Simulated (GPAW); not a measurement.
The Ti L₃ edge of atom 1 in TiH (Fm-3m), with 12 Ti at 2.96 Å (cuboctahedral, site symmetry m-3m), was computed in 2 ways: excited-electron core hole (neutral cell) and no core hole. Program and functional: GPAW, LDA, Gaussian full width 0.9 eV up to 4 eV, rising linearly to 3.5 eV at 25 eV; cells of 2 and 26 atoms (the run without a hole in the smaller).

Each run is counted from its own lowest empty level or Fermi level and scaled to a mean of 1 over its first 20 eV.

```
E (eV)  run 1  run 2
  -2.0   0.00   0.00
  -1.5   0.00   0.00
  -1.0   0.02   0.01
  -0.5   0.45   0.22
   0.0   2.28   1.06
   0.5   4.12   1.96
   1.0   4.01   2.47
   1.5   3.29   2.56
   2.0   3.35   2.53
   2.5   3.78   3.09
   3.0   3.36   4.22
   3.5   1.85   3.80
   4.0   0.91   2.02
   4.5   0.57   1.05
   5.0   0.37   0.58
   5.5   0.29   0.37
   6.0   0.52   0.50
   6.5   1.04   1.06
   7.0   1.28   1.53
   7.5   0.95   1.33
   8.0   0.57   0.82
   8.5   0.42   0.55
   9.0   0.41   0.49
   9.5   0.41   0.49
  10.0   0.39   0.47
  10.5   0.36   0.43
  11.0   0.33   0.39
  11.5   0.31   0.37
  12.0   0.30   0.35
  12.5   0.29   0.33
  13.0   0.28   0.31
  13.5   0.27   0.30
  14.0   0.28   0.30
  14.5   0.30   0.32
  15.0   0.33   0.34
  15.5   0.37   0.39
  16.0   0.41   0.43
  16.5   0.43   0.45
  17.0   0.43   0.46
  17.5   0.41   0.44
  18.0   0.39   0.41
  18.5   0.38   0.39
  19.0   0.38   0.40
  19.5   0.40   0.41
  20.0   0.43   0.44
  20.5   0.44   0.46
  21.0   0.45   0.47
  21.5   0.45   0.47
  22.0   0.45   0.47
  22.5   0.44   0.47
  23.0   0.43   0.46
  23.5   0.41   0.44
  24.0   0.39   0.42
  24.5   0.36   0.39
  25.0   0.33   0.36
  25.5   0.31   0.33
  26.0   0.30   0.32
  26.5   0.30   0.31
  27.0   0.30   0.31
  27.5   0.31   0.32
  28.0   0.33   0.34
  28.5   0.34   0.35
  29.0   0.35   0.36
  29.5   0.35   0.36
  30.0   0.34   0.36
  30.5   0.33   0.35
  31.0   0.32   0.33
  31.5   0.31   0.32
  32.0   0.30   0.31
```

Which run is which?

Run 1: excited-electron core hole (neutral cell) (area from −2 to 6 eV 14.4, main maxima 0.7 eV (4.29), 2.6 eV (3.81), 6.9 eV (1.28) and 21.4 eV (0.45)). Run 2: no core hole (area from −2 to 6 eV 13.1, main maxima 3.2 eV (4.37), 7.1 eV (1.55) and 21.6 eV (0.47)). With each curve scaled to its own mean, the area from −2 to 6 eV with the hole is 14.4 against 13.1, and the centre of weight from −1 to 20 eV moves by -0.8 eV (first and strongest maxima below 20 eV: 3.2 eV (4.37) and 7.1 eV (1.55) without the hole, 0.7 eV (4.29), 2.6 eV (3.81) and 6.9 eV (1.28) with it); the shape changes all the same, by 44 % r.m.s.

Measured cost of the runs behind these results (GPAW, LDA, TiH, cutoff 430 eV), all on 4 MPI ranks of Arm Neoverse V2, shared host:

| run | atoms | k-mesh | spectrum's k-mesh | empty bands | core hole | wall time |
| --- | --- | --- | --- | --- | --- | --- |
| SCF | 2 | 10×10×10 | – | – | – | 3.5 s |
| core-level spectrum | 2 | 14×14×14 | 13×13×13 | 19 | – | 7.7 s |
| core-level spectrum | 26 | 5×5×5 | 6×6×6 | 209 | XCH | 10 min |

[Banner, clock and machine lines of the logs are left out without a mark of their own.]

[Logs are printed without paths, hosts, clocks, repeated set-up lines and the standing remarks that a program may print on its own settings, such as how far it seeks lower states.]

[Hosts, paths, dates, database ids (printed as entryN), source tags and the programs' standing remarks are cut or masked in the printed files.]

[Lists of maxima count a maximum above −3 eV only where it reaches 4 % of the highest in the window and stands out from its surroundings by 2 % of it (1.5 % where it reaches 55 %); shoulders and weaker maxima are passed over, and of the rest the first, up to two pre-edge ones and the few strongest are named.]
